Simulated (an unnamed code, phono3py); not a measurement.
# SrCl2 (Fm-3m): solver, mesh and scattering choices in phono3py

Aim: with force constants in hand, see how mesh, solver, isotopes and boundaries change the conductivity of SrCl2.

What experiment has found for this phase:
- thermal conductivity 2.3 W/m/K near room temperature (given in “Predicting the lattice thermal conductivity of solids by solving the Boltzmann transport equation: AFLOW - AAPL an automated, accurate and efficient framework”, 2017, arXiv:1611.05481)

Calculated with phono3py 4.10.0; DFT RPBE, scalar-relativistic, plane waves, PAW; phono3py on the unnamed code's force constants.

Report form: the programs' logs are mostly left out.

## Step 1: The starting structure

The structure is cubic, space group Fm-3m (No. 225). The conventional cell has a = 7.181 Å, b = 7.181 Å, c = 7.181 Å, α = 90.00°, β = 90.00°, γ = 90.00°. Nearest to Sr lie 8 Cl at 3.11 Å. Cl has 4 Sr at 3.11 Å nearest. Farther neighbours and most contacts between anions are not listed.

## Step 2: Relaxation-time solution

The base run: each mode relaxes on its own with natural isotopes, and rates are split into normal and umklapp parts.

Input file phono3py.yaml:

```yaml
phono3py:
  version: "4.10.0"
  frequency_unit_conversion_factor: 15.633302
  symmetry_tolerance: 1.00000e-05

physical_unit:
  atomic_mass: "AMU"
  length: "angstrom"

space_group:
  type: "Fm-3m"
  number: 225
  Hall_symbol: "-F 4 2 3"

primitive_matrix:
- [  1.000000000000000,  0.000000000000000,  0.000000000000000 ]
- [  0.000000000000000,  1.000000000000000,  0.000000000000000 ]
- [  0.000000000000000,  0.000000000000000,  1.000000000000000 ]

supercell_matrix:
- [   2,   0,   0 ]
- [   0,   2,   0 ]
- [   0,   0,   2 ]

# [primitive_cell block left out]
unit_cell:
  lattice:
  - [     0.000000000000000,     3.590749273500000,     3.590749273500000 ] # a
  - [     3.590749273500000,     0.000000000000000,     3.590749273500000 ] # b
  - [     3.590749273500000,     3.590749273500000,     0.000000000000000 ] # c
  points:
  - symbol: Sr # 1
    coordinates: [  0.000000000000000,  0.000000000000000,  0.000000000000000 ]
    mass: 87.620000
    reduced_to: 1
  - symbol: Cl # 2
    coordinates: [  0.250000000000000,  0.250000000000000,  0.250000000000000 ]
    mass: 35.450000
    reduced_to: 2
  - symbol: Cl # 3
    coordinates: [  0.750000000000000,  0.750000000000000,  0.750000000000000 ]
    mass: 35.450000
    reduced_to: 3

# [supercell block left out]
phonon_supercell_matrix:
- [   4,   0,   0 ]
- [   0,   4,   0 ]
- [   0,   0,   4 ]

# [phonon_primitive_cell block left out]
# [phonon_supercell block left out]
nac:
  born_effective_charge:
  - # 1 (Sr)
    - [  2.511764927721853,  0.000000000000000,  0.000000000000000 ]
    - [  0.000000000000000,  2.511764927721853,  0.000000000000000 ]
    - [  0.000000000000000,  0.000000000000000,  2.511764927721853 ]
  - # 2 (Cl)
    - [ -1.255882463860927,  0.000000000000000,  0.000000000000000 ]
    - [  0.000000000000000, -1.255882463860927,  0.000000000000000 ]
    - [  0.000000000000000,  0.000000000000000, -1.255882463860927 ]
  - # 3 (Cl)
    - [ -1.255882463860927,  0.000000000000000,  0.000000000000000 ]
    - [  0.000000000000000, -1.255882463860927,  0.000000000000000 ]
    - [  0.000000000000000,  0.000000000000000, -1.255882463860927 ]
  dielectric_constant:
    - [  2.743242472506736,  0.000000000000000,  0.000000000000000 ]
    - [  0.000000000000000,  2.743242472506736,  0.000000000000000 ]
    - [  0.000000000000000,  0.000000000000000,  2.743242472506736 ]
  unit_conversion_factor: 14.399645
```

Command:

```
$ phono3py phono3py.yaml --mesh 15 15 15 --br --isotope --nu --ts 50 100 150 200 300 400 500 600 800
```

The job ended after 11 s (4 threads of Arm Neoverse V1, shared host; peak memory 0.26 GiB; 39 s of CPU time).

This step gave:

| Item | Value |
| --- | --- |
| κ at 300 K | 0.9592 W/m/K |
| κ xx, yy, zz at 300 K | 0.9592, 0.9592, 0.9592 W/m/K |
| normal share of three-phonon scattering at 300 K | 0.45 |

W/m/K. Kappa, by row:

```
T (K)      xx      yy      zz  yz  xz  xy
   50   6.436   6.436   6.436   0   0   0
  100   2.912   2.912   2.912   0   0   0
  150   1.922   1.922   1.922   0   0   0
  200   1.439   1.439   1.439   0   0   0
  300  0.9592  0.9592  0.9592   0   0   0
  400  0.7196  0.7196  0.7196   0   0   0
  500  0.5758  0.5758  0.5758   0   0   0
  600  0.4799  0.4799  0.4799   0   0   0
  800    0.36    0.36    0.36   0   0   0
```

Lattice thermal conductivity, xx against temperature:

```
temperature (K)  lattice thermal conductivity, xx (W/m/K)
             50                                      6.44
            100                                      2.91
            150                                      1.92
            200                                      1.44
            300                                     0.959
            400                                     0.720
            500                                     0.576
            600                                     0.480
            800                                      0.36
```

The mean scattering rate at 300 K by frequency:

```
frequency (THz)  normal (1/ps)  umklapp (1/ps)
           0.13              -               -
           0.39         0.0864          0.0136
           0.64          0.163           0.055
           0.90          0.272           0.146
           1.16          0.383           0.288
           1.42           0.61           0.705
           1.68          0.564           0.788
           1.93           0.56           0.842
           2.19          0.664           0.961
           2.45          0.655           0.924
           2.71          0.898            1.09
           2.96           1.14            1.25
           3.22           1.16            1.35
           3.48            1.2            1.51
           3.74          0.977            1.47
           3.99           1.06            1.41
           4.25            1.1            1.51
           4.51           1.37            1.77
           4.77            1.5            1.67
           5.03           1.24               2
           5.28           1.57             2.2
           5.54           1.63            2.47
           5.80           1.99            2.14
           6.06            2.3           0.875
```

The base value at 300 K is 0.959 W/(m K).

The lattice thermal conductivity, xx is 0.959 W/m/K at 300 K, going as T^-1.0 above 200 K.

## Step 3: Two programs, one set of constants

This step: DFT RPBE, scalar-relativistic, plane waves, PAW (unnamed code).

The unnamed code's figure includes its coherence part. Comparison, by row:

```
T (K)  unnamed RTA (W/m/K)  phono3py RTA (W/m/K)  difference (%)
   50               6.773                 6.436           -4.98
  100               3.166                 2.912           -8.02
  150               2.174                 1.922          -11.59
  200                1.69                 1.439          -14.85
  300               1.208                0.9592           -20.6
  400              0.9642                0.7196          -25.37
  500              0.8159                0.5758          -29.43
  600              0.7152                0.4799           -32.9
  800              0.5855                  0.36          -38.51
```

## Step 4: Without isotopes, third order supercell 2×2×2, supercell 4×4×4

Leaving out the isotope term shows how much the natural mass disorder scatters.

This step: DFT RPBE, scalar-relativistic, plane waves, PAW; phono3py on the unnamed code's force constants (phono3py 4.10.0).

phono3py.yaml is that of step 2.

Command:

```
$ phono3py phono3py.yaml --mesh 15 15 15 --br --ts 50 100 150 200 300 400 500 600 800
```

The job ended after 8.6 s (4 threads; peak memory 0.26 GiB).

This step gave:

```
κ at 300 K            : 0.962 W/m/K
κ xx, yy, zz at 300 K : 0.962, 0.962, 0.962 W/m/K
```

W/m/K. Kappa, by row:

```
T (K)      xx      yy      zz  yz  xz  xy
   50   6.543   6.543   6.543   0   0   0
  100   2.935   2.935   2.935   0   0   0
  150   1.933   1.933   1.933   0   0   0
  200   1.445   1.445   1.445   0   0   0
  300   0.962   0.962   0.962   0   0   0
  400  0.7212  0.7212  0.7212   0   0   0
  500  0.5768  0.5768  0.5768   0   0   0
  600  0.4806  0.4806  0.4806   0   0   0
  800  0.3604  0.3604  0.3604   0   0   0
```

κ at 300 K goes from 0.959 in the base run to 0.962 W/(m K).

## Step 5: Another q-mesh, third order supercell 2×2×2, supercell 4×4×4

The q-mesh of the transport sums changes, with the same scattering terms.

phono3py.yaml is that of step 4.

Command:

```
$ phono3py phono3py.yaml --mesh 3 3 3 --br --isotope --ts 100 300 600
```

The job ended after 1.1 s (4 threads; peak memory 0.26 GiB).

Numbers from this step:

```yaml
kappa_at_300_k: 0.5366 W/m/K
kappa_xx_yy_zz_at_300_k: 0.5366, 0.5366, 0.5366 W/m/K
```

W/m/K. Kappa, by row:

```
T (K)      xx      yy      zz  yz  xz  xy
  100   1.493   1.493   1.493   0   0   0
  300  0.5366  0.5366  0.5366   0   0   0
  600  0.2709  0.2709  0.2709   0   0   0
```

This mesh is too coarse for the transport sums: κ at 300 K comes out at 0.537 against 0.959 W/(m K) in the base run.

## Step 6: Another q-mesh, third order supercell 2×2×2, supercell 4×4×4 (run 2)

phono3py.yaml is that of step 5.

Command:

```
$ phono3py phono3py.yaml --mesh 5 5 5 --br --isotope --ts 100 300 600
```

Wall time 1.1 s (4 threads); peak memory 0.26 GiB.

This mesh is too coarse for the transport sums: κ at 300 K comes out at 0.751 against 0.959 W/(m K) in the base run.

## Step 7: Another q-mesh, third order supercell 2×2×2, supercell 4×4×4 (run 3)

phono3py.yaml is that of step 6.

Command:

```
$ phono3py phono3py.yaml --mesh 7 7 7 --br --isotope --ts 100 300 600
```

Wall time 1.3 s (4 threads); peak memory 0.26 GiB; 1.8 s of CPU time.

W/m/K. Kappa, by row:

```
T (K)      xx      yy      zz  yz  xz  xy
  100   2.548   2.548   2.548   0   0   0
  300  0.8496  0.8496  0.8496   0   0   0
  600  0.4266  0.4266  0.4266   0   0   0
```

κ at 300 K goes from 0.959 in the base run to 0.850 W/(m K).

## Step 8: Another q-mesh, third order supercell 2×2×2, supercell 4×4×4 (run 4)

phono3py.yaml is that of step 7.

Command:

```
$ phono3py phono3py.yaml --mesh 11 11 11 --br --isotope --ts 100 300 600
```

Wall time 3 s (4 threads); peak memory 0.26 GiB; 8 s of CPU time.

κ at 300 K goes from 0.959 in the base run to 0.907 W/(m K).

## Step 9: Another q-mesh, third order supercell 2×2×2, supercell 4×4×4 (run 5)

phono3py.yaml is that of step 8.

Command:

```
$ phono3py phono3py.yaml --mesh 13 13 13 --br --isotope --ts 100 300 600
```

Wall time 5.8 s (4 threads); peak memory 0.26 GiB.

W/m/K. Kappa, by row:

```
T (K)      xx      yy      zz  yz  xz  xy
  100   2.834   2.834   2.834   0   0   0
  300  0.9326  0.9326  0.9326   0   0   0
  600  0.4666  0.4666  0.4666   0   0   0
```

κ at 300 K goes from 0.959 in the base run to 0.933 W/(m K).

## Step 10: Another q-mesh, third order supercell 2×2×2, supercell 4×4×4 (run 6)

phono3py.yaml is that of step 9.

Command:

```
$ phono3py phono3py.yaml --mesh 17 17 17 --br --isotope --ts 100 300 600
```

It took 21 s on 4 threads; peak memory 0.26 GiB.

W/m/K. Kappa, by row:

```
T (K)      xx      yy      zz  yz  xz  xy
  100    2.93    2.93    2.93   0   0   0
  300  0.9652  0.9652  0.9652   0   0   0
  600  0.4829  0.4829  0.4829   0   0   0
```

κ at 300 K goes from 0.959 in the base run to 0.965 W/(m K).

## Step 11: Another q-mesh, third order supercell 2×2×2, supercell 4×4×4 (run 7)

phono3py.yaml is that of step 10.

Command:

```
$ phono3py phono3py.yaml --mesh 23 23 23 --br --isotope --ts 100 300 600
```

Run time: 1.8 min. Hardware: 4 threads; peak memory 0.26 GiB.

W/m/K. Kappa, by row:

```
T (K)     xx     yy     zz  yz  xz  xy
  100  3.043  3.043  3.043   0   0   0
  300  1.001  1.001  1.001   0   0   0
  600  0.501  0.501  0.501   0   0   0
```

κ at 300 K goes from 0.959 in the base run to 1.00 W/(m K).

## Step 12: Another q-mesh, third order supercell 2×2×2, supercell 4×4×4 (run 8)

phono3py.yaml is that of step 11.

Command:

```
$ phono3py phono3py.yaml --mesh 29 29 29 --br --isotope --ts 100 300 600
```

Elapsed: 6.8 min, on 4 threads; peak memory 0.26 GiB; 26 min of CPU time.

W/m/K. Kappa, by row:

```
T (K)      xx      yy      zz  yz  xz  xy
  100   3.096   3.096   3.096   0   0   0
  300   1.018   1.018   1.018   0   0   0
  600  0.5092  0.5092  0.5092   0   0   0
```

κ at 300 K goes from 0.959 in the base run to 1.02 W/(m K).

## Step 13: Mesh convergence

This step: DFT RPBE, scalar-relativistic, plane waves, PAW (phono3py 4.10.0).

Series, by row:

```
mesh points along each axis  kappa at 100 K (W/m/K)  kappa at 300 K (W/m/K)  kappa at 600 K (W/m/K)  seconds
                          3                   1.493                  0.5366                  0.2709     1.07
                          5                   2.259                  0.7515                  0.3765     1.12
                          7                   2.548                  0.8496                  0.4266     1.28
                         11                   2.752                  0.9075                  0.4541     3.04
                         13                   2.834                  0.9326                  0.4666      5.8
                         17                    2.93                  0.9652                  0.4829    21.28
                         23                   3.043                   1.001                   0.501    110.2
                         29                   3.096                   1.018                  0.5092    408.6
```

## Step 14: Boundary scattering, third order supercell 2×2×2, supercell 4×4×4

A boundary term v/L is added to each rate, a simple model of grains or a thin sample.

This step: DFT RPBE, scalar-relativistic, plane waves, PAW; phono3py on the unnamed code's force constants (phono3py 4.10.0).

phono3py.yaml is that of step 12.

Command:

```
$ phono3py phono3py.yaml --mesh 15 15 15 --br --isotope --boundary-mfp 0.03 --ts 50 100 150 200 300 400 500 600 800
```

Wall time 11 s (4 threads); peak memory 0.26 GiB.

This step gave:

```yaml
kappa_at_300_k: 0.7883 W/m/K
kappa_xx_yy_zz_at_300_k: 0.7883, 0.7883, 0.7883 W/m/K
```

W/m/K. Kappa, by row:

```
T (K)      xx      yy      zz  yz  xz  xy
   50    2.62    2.62    2.62   0   0   0
  100   1.865   1.865   1.865   0   0   0
  150   1.393   1.393   1.393   0   0   0
  200   1.108   1.108   1.108   0   0   0
  300  0.7883  0.7883  0.7883   0   0   0
  400  0.6132  0.6132  0.6132   0   0   0
  500  0.5026  0.5026  0.5026   0   0   0
  600  0.4262  0.4262  0.4262   0   0   0
  800  0.3273  0.3273  0.3273   0   0   0
```

κ at 300 K goes from 0.959 in the base run to 0.788 W/(m K).

## Step 15: Boundary scattering, third order supercell 2×2×2, supercell 4×4×4 (run 2)

phono3py.yaml is that of step 14.

Command:

```
$ phono3py phono3py.yaml --mesh 15 15 15 --br --isotope --boundary-mfp 0.3 --ts 50 100 150 200 300 400 500 600 800
```

Elapsed: 11 s, on 4 threads; peak memory 0.26 GiB; 39 s of CPU time.

This step gave:

| Item | Value |
| --- | --- |
| κ at 300 K | 0.9289 W/m/K |
| κ xx, yy, zz at 300 K | 0.9289, 0.9289, 0.9289 W/m/K |

κ at 300 K goes from 0.959 in the base run to 0.929 W/(m K).

## Step 16: Direct solution of the linearised equation, third order supercell 2×2×2, supercell 4×4×4

Solving the linearised equation directly keeps the heat that normal processes pass on between modes; it is dearer, so the mesh may be smaller.

phono3py.yaml is that of step 15.

Command:

```
$ phono3py phono3py.yaml --mesh 11 11 11 --lbte --isotope --ts 100 300 600
```

The job ended after 17 s (4 threads; peak memory 0.26 GiB; 23 s of CPU time).

This step gave:

* κ at 300 K: 0.9185 W/m/K
* κ xx, yy, zz at 300 K: 0.9185, 0.9185, 0.9185 W/m/K

W/m/K. Kappa, by row:

```
T (K)      xx      yy      zz  yz  xz  xy  RTA mean
  100   2.786   2.786   2.786   0   0   0     2.752
  300  0.9185  0.9185  0.9185   0   0   0    0.9075
  600  0.4596  0.4596  0.4596   0   0   0    0.4541
```

On this mesh the direct solution gives 0.918 W/(m K) at 300 K, against 0.907 in the relaxation-time approximation.

## Step 17: Adding coherences, third order supercell 2×2×2, supercell 4×4×4

Close branches can carry heat by tunnelling between them, which the particle picture leaves out.

phono3py.yaml is that of step 16.

Command:

```
$ phono3py phono3py.yaml --mesh 15 15 15 --br --isotope --tt smm19 --ts 50 100 150 200 300 400 500 600 800
```

The job ended after 11 s (4 threads; peak memory 0.26 GiB; 39 s of CPU time).

Numbers from this step:

* κ at 300 K: 1.199 W/m/K
* κ xx, yy, zz at 300 K: 1.199, 1.199, 1.199 W/m/K

W/m/K. Kappa, by row:

```
T (K)      xx      yy      zz  yz  xz  xy  intra mean  inter mean
   50    6.65    6.65    6.65   0   0   0       6.436      0.2139
  100   3.124   3.124   3.124   0   0   0       2.912      0.2125
  150   2.149   2.149   2.149   0   0   0       1.922      0.2267
  200   1.674   1.674   1.674   0   0   0       1.439      0.2343
  300   1.199   1.199   1.199   0   0   0      0.9592        0.24
  400  0.9601  0.9601  0.9601   0   0   0      0.7196      0.2405
  500  0.8146  0.8146  0.8146   0   0   0      0.5758      0.2388
  600   0.716   0.716   0.716   0   0   0      0.4799      0.2361
  800  0.5892  0.5892  0.5892   0   0   0        0.36      0.2292
```

κ at 300 K goes from 0.959 in the base run to 1.20 W/(m K).

## Step 18: Gaussian smearing, third order supercell 2×2×2, supercell 4×4×4

A Gaussian replaces the tetrahedron method for energy conservation; its width must match the mesh.

phono3py.yaml is that of step 17.

Command:

```
$ phono3py phono3py.yaml --mesh 15 15 15 --br --isotope --sigma 0.01 --ts 100 300 600
```

It took 7.2 s on 4 threads; peak memory 0.26 GiB.

Numbers from this step:

| Quantity | Value |
| --- | --- |
| κ at 300 K | 0.9569 W/m/K |
| κ xx, yy, zz at 300 K | 0.9569, 0.9569, 0.9569 W/m/K |

W/m/K. Kappa, by row:

```
T (K)      xx      yy      zz  yz  xz  xy
  100   2.902   2.902   2.902   0   0   0
  300  0.9569  0.9569  0.9569   0   0   0
  600  0.4789  0.4789  0.4789   0   0   0
```

With a width of 0.01 THz κ at 300 K is 0.957 W/(m K), -0.2 % from the tetrahedron value.

## Step 19: Gaussian smearing, third order supercell 2×2×2, supercell 4×4×4 (run 2)

phono3py.yaml is that of step 18.

Command:

```
$ phono3py phono3py.yaml --mesh 15 15 15 --br --isotope --sigma 0.1 --ts 100 300 600
```

Elapsed: 7.3 s, on 4 threads; peak memory 0.26 GiB; 24 s of CPU time.

This step gave:

```yaml
kappa_at_300_k: 0.9501 W/m/K
kappa_xx_yy_zz_at_300_k: 0.9501, 0.9501, 0.9501 W/m/K
```

W/m/K. Kappa, by row:

```
T (K)      xx      yy      zz  yz  xz  xy
  100   2.879   2.879   2.879   0   0   0
  300  0.9501  0.9501  0.9501   0   0   0
  600  0.4754  0.4754  0.4754   0   0   0
```

With a width of 0.1 THz κ at 300 K is 0.950 W/(m K), -0.9 % from the tetrahedron value.

## Step 20: Two-phonon phase space, third order supercell 2×2×2, supercell 4×4×4

The two-phonon density of states counts the channels open to a mode, without matrix elements.

phono3py.yaml is that of step 19.

Command:

```
$ phono3py phono3py.yaml --mesh 17 17 17 --jdos --gp 0 --num-freq-points 80
```

It took 1.3 s on 4 threads; peak memory 0.26 GiB; 1.8 s of CPU time.

The joint density of states at Gamma has structure finer than the step of the table below, so its rows give means over 0.5 THz, whole bins alone (the curve runs from 0 to 12.4 THz). Peaks (THz: height): absorption class 0.94: 31.5, 1.89: 22.7; decay class 4.88: 11.6, 7.23: 18.6, 8.02: 18.1, 9.28: 10.7, 10.69: 6.07.

Joint density of states at Gamma against frequency; means over each step:

```
frequency (THz)  absorption class (1/THz)  decay class (1/THz)
            0.5                      23.2               0.0249
            1.0                      28.2                0.113
            1.5                      22.1                0.249
            2.0                      20.7                0.454
            2.5                      14.7                0.791
            3.0                      12.8                 1.48
            3.5                      8.88                 4.40
            4.0                      3.88                 6.81
            4.5                      1.21                 10.2
            5.0                     0.494                 10.8
            5.5                     0.214                 12.9
            6.0                    0.0318                 14.3
            6.5                         0                 15.2
            7.0                         0                 16.9
            7.5                         0                 15.7
            8.0                         0                 14.9
            8.5                         0                 10.7
            9.0                         0                 8.29
            9.5                         0                 7.27
           10.0                         0                 4.13
           10.5                         0                 4.48
           11.0                         0                 1.80
           11.5                         0                0.579
           12.0                         0                0.179
```

[end of part 1 of 2]

[Logs are printed without paths, hosts, clocks, repeated set-up lines and the standing remarks that a program may print on its own settings, such as how far it seeks lower states.]

[Hosts, paths, dates, database ids (printed as entryN), source tags and the programs' standing remarks are cut or masked in the printed files.]

[A step with changed settings may run another functional than the one named; its input shows which.]

[Pressures of single members of a volume series are the stress at the run's cutoff; with an incomplete basis they can lie off −dE/dV of the same runs, and they are not shown converged.]
